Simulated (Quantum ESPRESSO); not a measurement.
# Bands by layer and vacuum level of bilayer GeS2, part 7 of 8

Wanted: the bands by layer, the work function or ionisation potential, and valence spectra of bilayer GeS2.

Quantum ESPRESSO 7.5; DFT, PBEsol, plane waves, ultrasoft GBRV pseudopotentials, scalar-relativistic.

So far. Step 2 (The crystal that the slab is cut from): At this level the gap is 1.04 eV on the k-mesh of the self-consistent run, which can miss the band edges.

## Step 8: Constant-energy maps: self-consistent run

Analysers record intensity over the zone at fixed energy, so the same weights are taken on a square grid of wave vectors.

Input file scf.in:

```
&control
  calculation = 'scf'
  prefix = 'pes'
  outdir = './tmp'
  pseudo_dir = './pp'
  tprnfor = .true.
/
&system
  ibrav = 0
  nat = 6
  ntyp = 2
  ecutwfc = 40.0
  ecutrho = 200.0
  occupations = 'smearing'
  nbnd = 35
  smearing = 'fd'
  degauss = 0.00147
/
&electrons
  conv_thr = 6e-09
  mixing_beta = 0.3
  electron_maxstep = 120
  mixing_mode = 'local-TF'
/
ATOMIC_SPECIES
S 32.0600 s_pbesol_v1.4.uspp.F.UPF
Ge 72.6300 ge_pbesol_v1.4.uspp.F.UPF
CELL_PARAMETERS angstrom
 3.487349770 0.000000000 0.000000000
 0.000000000 3.487349770 0.000000000
 0.000000000 0.000000000 23.500186470
ATOMIC_POSITIONS crystal
S 0.500000000 0.000000000 0.669466360
Ge 0.500000000 0.500000000 0.609509020
S 0.000000000 0.500000000 0.549498480
S 0.500000000 0.000000000 0.450501520
Ge 0.000000000 0.000000000 0.390490980
S 0.000000000 0.500000000 0.330533640
K_POINTS automatic
8 8 1 0 0 0
```

Run with:

```console
$ OMP_NUM_THREADS=1 mpirun -n 8 pw.x -nk 8 -in scf.in > scf.out
```

The log of the run:

```text
[banner, memory and clock lines left out]
Program PWSCF v.7.5 starts

          URL

     Message from routine setup:
     using ibrav=0 with symmetry is DISCOURAGED, use correct ibrav instead

     G-vector sticks info

     bravais-lattice index     =            0
     lattice parameter (alat)  =       6.5901  a.u.
     unit-cell volume          =    1928.6744 (a.u.)^3
     number of atoms/cell      =            6
     number of atomic types    =            2
     number of electrons       =        52.00
     number of Kohn-Sham states=           35
     kinetic-energy cutoff     =      40.0000  Ry
     charge density cutoff     =     200.0000  Ry
     scf convergence threshold =      6.0E-09
     mixing beta               =       0.3000
     number of iterations used =            8  local-TF  mixing
     Exchange-correlation= SLA  PW   PSX  PSC
                           (   1   4  10   8   0   0   0)

     celldm(1)=   6.590136  celldm(2)=   0.000000  celldm(3)=   0.000000
     celldm(4)=   0.000000  celldm(5)=   0.000000  celldm(6)=   0.000000

     crystal axes: (cart. coord. in units of alat)
               a(1) = (   1.000000   0.000000   0.000000 )
               a(2) = (   0.000000   1.000000   0.000000 )
               a(3) = (   0.000000   0.000000   6.738695 )

     reciprocal axes: (cart. coord. in units 2 pi/alat)
               b(1) = (  1.000000  0.000000  0.000000 )
               b(2) = (  0.000000  1.000000  0.000000 )
               b(3) = (  0.000000  0.000000  0.148397 )

     PseudoPot. # 1 for S  read from file:
     ./pp/s_pbesol_v1.4.uspp.F.UPF
     Pseudo is Ultrasoft + core correction, Zval =  6.0
     Generated by new atomic code, or converted to UPF format
     Using radial grid of  907 points,  6 beta functions with:
                l(1) =   0
                l(2) =   0
                l(3) =   1
                l(4) =   1
                l(5) =   2
                l(6) =   2
     Q(r) pseudized with  8 coefficients,  rinner =    1.300   1.300   1.300
                                                       1.300   1.300

     PseudoPot. # 2 for Ge read from file:
     ./pp/ge_pbesol_v1.4.uspp.F.UPF
     Pseudo is Ultrasoft + core correction, Zval = 14.0
     Generated by new atomic code, or converted to UPF format
     Using radial grid of  873 points,  6 beta functions with:
                l(1) =   0
                l(2) =   0
                l(3) =   1
                l(4) =   1
                l(5) =   2
                l(6) =   2
     Q(r) pseudized with  8 coefficients,  rinner =    1.400   1.400   1.400
                                                       1.400   1.400

     atomic species   valence    mass     pseudopotential
     S                 6.00    32.06000     S ( 1.00)
     Ge               14.00    72.63000     Ge( 1.00)

      8 Sym. Ops., with inversion, found ( 4 have fractional translation)

   Cartesian axes

     site n.     atom                  positions (alat units)
         1        S      tau(   1) = (   0.5000000   0.0000000   4.5113296  )
         2        Ge     tau(   2) = (   0.5000000   0.5000000   4.1072954  )
         3        S      tau(   3) = (   0.0000000   0.5000000   3.7029027  )
         4        S      tau(   4) = (   0.5000000   0.0000000   3.0357923  )
         5        Ge     tau(   5) = (   0.0000000   0.0000000   2.6313996  )
         6        S      tau(   6) = (   0.0000000   0.5000000   2.2273654  )

     number of k points=    25  Fermi-Dirac smearing, width (Ry)=  0.0015
                       cart. coord. in units 2pi/alat
        k(    1) = (   0.0000000   0.0000000   0.0000000), wk =   0.0312500
        k(    2) = (   0.0000000   0.1250000   0.0000000), wk =   0.0625000
        k(    3) = (   0.0000000   0.2500000   0.0000000), wk =   0.0625000
        k(    4) = (   0.0000000   0.3750000   0.0000000), wk =   0.0625000
        k(    5) = (   0.0000000  -0.5000000   0.0000000), wk =   0.0312500
        k(    6) = (   0.1250000   0.1250000   0.0000000), wk =   0.1250000
        k(    7) = (   0.1250000   0.2500000   0.0000000), wk =   0.1250000
        k(    8) = (   0.1250000   0.3750000   0.0000000), wk =   0.1250000
        k(    9) = (   0.1250000  -0.5000000   0.0000000), wk =   0.0625000
        k(   10) = (   0.2500000   0.2500000   0.0000000), wk =   0.1250000
        k(   11) = (   0.2500000   0.3750000   0.0000000), wk =   0.1250000
        k(   12) = (   0.2500000  -0.5000000   0.0000000), wk =   0.0625000
        k(   13) = (   0.3750000   0.3750000   0.0000000), wk =   0.1250000
        k(   14) = (   0.3750000  -0.5000000   0.0000000), wk =   0.0625000
        k(   15) = (  -0.5000000  -0.5000000   0.0000000), wk =   0.0312500
        k(   16) = (   0.1250000   0.0000000   0.0000000), wk =   0.0625000
        k(   17) = (   0.2500000   0.0000000   0.0000000), wk =   0.0625000
        k(   18) = (   0.3750000   0.0000000   0.0000000), wk =   0.0625000
        k(   19) = (  -0.5000000   0.0000000   0.0000000), wk =   0.0312500
        k(   20) = (   0.2500000   0.1250000   0.0000000), wk =   0.1250000
        k(   21) = (   0.3750000   0.1250000   0.0000000), wk =   0.1250000
        k(   22) = (  -0.5000000   0.1250000   0.0000000), wk =   0.0625000
        k(   23) = (   0.3750000   0.2500000   0.0000000), wk =   0.1250000
        k(   24) = (  -0.5000000   0.2500000   0.0000000), wk =   0.0625000
        k(   25) = (  -0.5000000   0.3750000   0.0000000), wk =   0.0625000

     Dense  grid:    91975 G-vectors     FFT dimensions: (  30,  30, 200)

     Smooth grid:    66019 G-vectors     FFT dimensions: (  30,  30, 180)

     Initial potential from superposition of free atoms

     starting charge      51.9982, renormalised to      52.0000

     negative rho (up, down):  2.158E-04 0.000E+00
     Starting wfcs are   34 randomized atomic wfcs +    1 random wfcs

     per-process dynamical memory:    92.8 Mb

     Self-consistent Calculation

     iteration #  1     ecut=    40.00 Ry     beta= 0.30
     Davidson diagonalization with overlap
     ethr =  1.00E-02,  avg # of iterations =  6.2

     Threshold (ethr) on eigenvalues was too large:
     Diagonalizing with lowered threshold

     Davidson diagonalization with overlap
     ethr =  4.26E-04,  avg # of iterations =  2.4

     negative rho (up, down):  4.190E-06 0.000E+00

     total energy              =    -522.58387471 Ry
     estimated scf accuracy    <       0.21649557 Ry

     iteration #  2     ecut=    40.00 Ry     beta= 0.30
     Davidson diagonalization with overlap
     ethr =  4.16E-04,  avg # of iterations =  1.0

[...]
Davidson diagonalization with overlap
     ethr =  1.80E-07,  avg # of iterations =  4.0

     negative rho (up, down):  2.071E-05 0.000E+00

     total energy              =    -522.54945784 Ry
     estimated scf accuracy    <       0.00000718 Ry

     iteration # 10     ecut=    40.00 Ry     beta= 0.30
     Davidson diagonalization with overlap
     ethr =  1.38E-08,  avg # of iterations =  2.9

     negative rho (up, down):  2.006E-05 0.000E+00

     total energy              =    -522.54947188 Ry
     estimated scf accuracy    <       0.00000464 Ry

     iteration # 11     ecut=    40.00 Ry     beta= 0.30
     Davidson diagonalization with overlap
     ethr =  8.93E-09,  avg # of iterations =  5.3

     negative rho (up, down):  2.249E-05 0.000E+00

     total energy              =    -522.54947307 Ry
     estimated scf accuracy    <       0.00000111 Ry

     iteration # 12     ecut=    40.00 Ry     beta= 0.30
     Davidson diagonalization with overlap
     ethr =  2.14E-09,  avg # of iterations =  2.0

     negative rho (up, down):  5.172E-05 0.000E+00

     total energy              =    -522.54947328 Ry
     estimated scf accuracy    <       0.00000018 Ry

     iteration # 13     ecut=    40.00 Ry     beta= 0.30
     Davidson diagonalization with overlap
     ethr =  3.53E-10,  avg # of iterations =  3.7

     negative rho (up, down):  5.688E-05 0.000E+00

     total energy              =    -522.54947332 Ry
     estimated scf accuracy    <       0.00000005 Ry

     iteration # 14     ecut=    40.00 Ry     beta= 0.30
     Davidson diagonalization with overlap
     ethr =  9.08E-11,  avg # of iterations =  3.1

     negative rho (up, down):  5.640E-05 0.000E+00

     total energy              =    -522.54947332 Ry
     estimated scf accuracy    <       0.00000003 Ry

     iteration # 15     ecut=    40.00 Ry     beta= 0.30
     Davidson diagonalization with overlap
     ethr =  5.09E-11,  avg # of iterations =  2.0

     negative rho (up, down):  5.691E-05 0.000E+00

     End of self-consistent calculation

          k = 0.0000 0.0000 0.0000 (  8305 PWs)   bands (ev):

   -25.5268 -25.5268 -25.5143 -25.5142 -25.5142 -25.5141 -25.4911 -25.4910
   -25.4460 -25.4460 -15.3737 -15.1732 -13.3693 -12.9689  -6.9956  -6.1960
    -3.8072  -3.6417  -3.5875  -3.4914  -3.0808  -1.9636  -1.2814  -0.9342
    -0.7839  -0.5979   0.7721   1.1997   1.4879   1.5776   4.6814   4.7679
     4.9337   5.2445   5.2922

          k = 0.0000 0.1250 0.0000 (  8273 PWs)   bands (ev):

   -25.5256 -25.5255 -25.5148 -25.5147 -25.5140 -25.5140 -25.4900 -25.4899
   -25.4470 -25.4470 -15.2466 -15.0440 -13.2917 -12.9365  -7.1041  -6.3863
    -4.3472  -4.2676  -3.7308  -3.4272  -3.1650  -2.0291  -1.6805  -1.0083
    -0.8666  -0.7417   1.0453   1.5285   2.2720   2.4718   4.4542   4.6194
     4.8765   5.2694   5.3892

          k = 0.0000 0.2500 0.0000 (  8269 PWs)   bands (ev):

   -25.5275 -25.5275 -25.5137 -25.5137 -25.5120 -25.5119 -25.4864 -25.4863
   -25.4494 -25.4494 -14.8910 -14.6875 -13.1006 -12.8806  -7.6743  -7.2093
    -5.0464  -4.8600  -3.6839  -3.5294  -3.2714  -2.4349  -2.2540  -1.4655
    -0.6943  -0.6320   1.0929   1.6436   3.5287   3.7233   4.2898   4.6196
     4.6769   5.2932   5.7916

          k = 0.0000 0.3750 0.0000 (  8210 PWs)   bands (ev):

   -25.5322 -25.5322 -25.5134 -25.5133 -25.5078 -25.5078 -25.4813 -25.4813
   -25.4519 -25.4519 -14.4083 -14.2384 -12.9313 -12.8889  -8.5013  -8.2554
    -5.2824  -4.8595  -4.2127  -3.2859  -3.1287  -2.9495  -2.5401  -1.7530
    -0.5100  -0.5028   1.0170   1.5467   3.5683   3.8306   4.4114   4.7360
     4.8273   5.1295   6.5664

          k = 0.0000-0.5000 0.0000 (  8246 PWs)   bands (ev):

[...]
4.7910   4.7910   7.1779

          k = 0.1250 0.1250 0.0000 (  8281 PWs)   bands (ev):

[...]
4.7743   5.0756   5.3588

          k = 0.1250 0.2500 0.0000 (  8264 PWs)   bands (ev):

[...]
4.6801   4.7416   5.9210

          k = 0.1250 0.3750 0.0000 (  8231 PWs)   bands (ev):

[...]
5.0187   5.1331   6.7084

          k = 0.1250-0.5000 0.0000 (  8210 PWs)   bands (ev):

[...]
4.7105   4.7105   7.1030

          k = 0.2500 0.2500 0.0000 (  8235 PWs)   bands (ev):

[...]
5.6234   5.6339   6.3318

          k = 0.2500 0.3750 0.0000 (  8230 PWs)   bands (ev):

[...]
6.2253   6.3282   6.4099

          k = 0.2500-0.5000 0.0000 (  8218 PWs)   bands (ev):

[...]
6.1558   6.1558   6.6390

          k = 0.3750 0.3750 0.0000 (  8210 PWs)   bands (ev):

[...]
5.9454   6.5290   6.8878

          k = 0.3750-0.5000 0.0000 (  8220 PWs)   bands (ev):

[...]
5.9791   5.9791   7.3056

          k =-0.5000-0.5000 0.0000 (  8236 PWs)   bands (ev):

[...]
5.8748   5.8748   7.4954

          k = 0.1250 0.0000 0.0000 (  8273 PWs)   bands (ev):

[...]
5.1190   5.2031   5.2205

          k = 0.2500 0.0000 0.0000 (  8269 PWs)   bands (ev):

[...]
5.0660   5.4717   5.5663

          k = 0.3750 0.0000 0.0000 (  8210 PWs)   bands (ev):

[...]
5.1233   5.1415   6.4094

          k =-0.5000 0.0000 0.0000 (  8246 PWs)   bands (ev):

[...]
4.9569   4.9569   6.9154

          k = 0.2500 0.1250 0.0000 (  8264 PWs)   bands (ev):

[...]
4.5821   5.4209   5.8082

          k = 0.3750 0.1250 0.0000 (  8231 PWs)   bands (ev):

[...]
5.0977   5.2737   6.5372

          k =-0.5000 0.1250 0.0000 (  8210 PWs)   bands (ev):

[...]
5.0012   5.0012   6.4681

          k = 0.3750 0.2500 0.0000 (  8230 PWs)   bands (ev):

[...]
6.1418   6.2836   6.3243

          k =-0.5000 0.2500 0.0000 (  8218 PWs)   bands (ev):

   -25.5337 -25.5337 -25.5244 -25.5244 -25.4891 -25.4891 -25.4778 -25.4778
   -25.4570 -25.4570 -13.4434 -13.4434 -12.8059 -12.8059  -8.9918  -8.9918
    -5.2986  -5.2986  -4.5746  -4.5746  -3.4632  -3.4632  -2.6334  -2.6334
    -1.7472  -1.7472   1.9499   1.9499   3.2425   3.2425   3.9300   3.9300
     6.0444   6.0445   6.4379

          k =-0.5000 0.3750 0.0000 (  8220 PWs)   bands (ev):

   -25.5332 -25.5332 -25.5305 -25.5305 -25.4798 -25.4798 -25.4760 -25.4760
   -25.4600 -25.4600 -12.8639 -12.8639 -12.6527 -12.6527  -9.5542  -9.5542
    -5.7540  -5.7540  -4.1750  -4.1750  -3.6200  -3.6200  -3.1372  -3.1372
    -2.1643  -2.1643   1.5588   1.5588   2.6729   2.6729   3.3333   3.3333
     6.0558   6.0558   7.1013

     the Fermi energy is     0.1215 ev

!    total energy              =    -522.54947330 Ry
     estimated scf accuracy    <          1.6E-09 Ry
     smearing contrib. (-TS)   =      -0.00000000 Ry
     internal energy E=F+TS    =    -522.54947330 Ry

     The total energy is F=E-TS. E is the sum of the following terms:
     one-electron contribution =   -2338.70032453 Ry
     hartree contribution      =    1192.28917855 Ry
     xc contribution           =    -148.67933736 Ry
     ewald contribution        =     772.54101004 Ry

     convergence has been achieved in  15 iterations

     negative rho (up, down):  5.691E-05 0.000E+00

     Forces acting on atoms (cartesian axes, Ry/au):

     atom    1 type  1   force =     0.00000000    0.00000000    0.00208335
     atom    2 type  2   force =     0.00000000    0.00000000    0.00188849
     atom    3 type  1   force =     0.00000000    0.00000000    0.00076266
     atom    4 type  1   force =     0.00000000    0.00000000   -0.00076266
     atom    5 type  2   force =     0.00000000    0.00000000   -0.00188849
     atom    6 type  1   force =     0.00000000    0.00000000   -0.00208335

     Total force =     0.004120     Total SCF correction =     0.000197

     XML data file, charge density, pseudopotentials, collected wavefunctions

                                        0.00s GPU  (     366 calls)
```

Wall time 74 s (8 MPI ranks of Arm Neoverse N1, shared host); 9.9 min of CPU time.

(Continued in part 8 of 8.)

[Logs are printed without paths, hosts, clocks, repeated set-up lines and the standing remarks that a program may print on its own settings, such as how far it seeks lower states.]

[Hosts, paths, dates, database ids (printed as entryN), source tags and the programs' standing remarks are cut or masked in the printed files.]

[Maps of the electrostatic potential energy from the unnamed code leave out the sawtooth potential of an applied field or a dipole correction, so their vacuum need not be flat; work functions include it.]
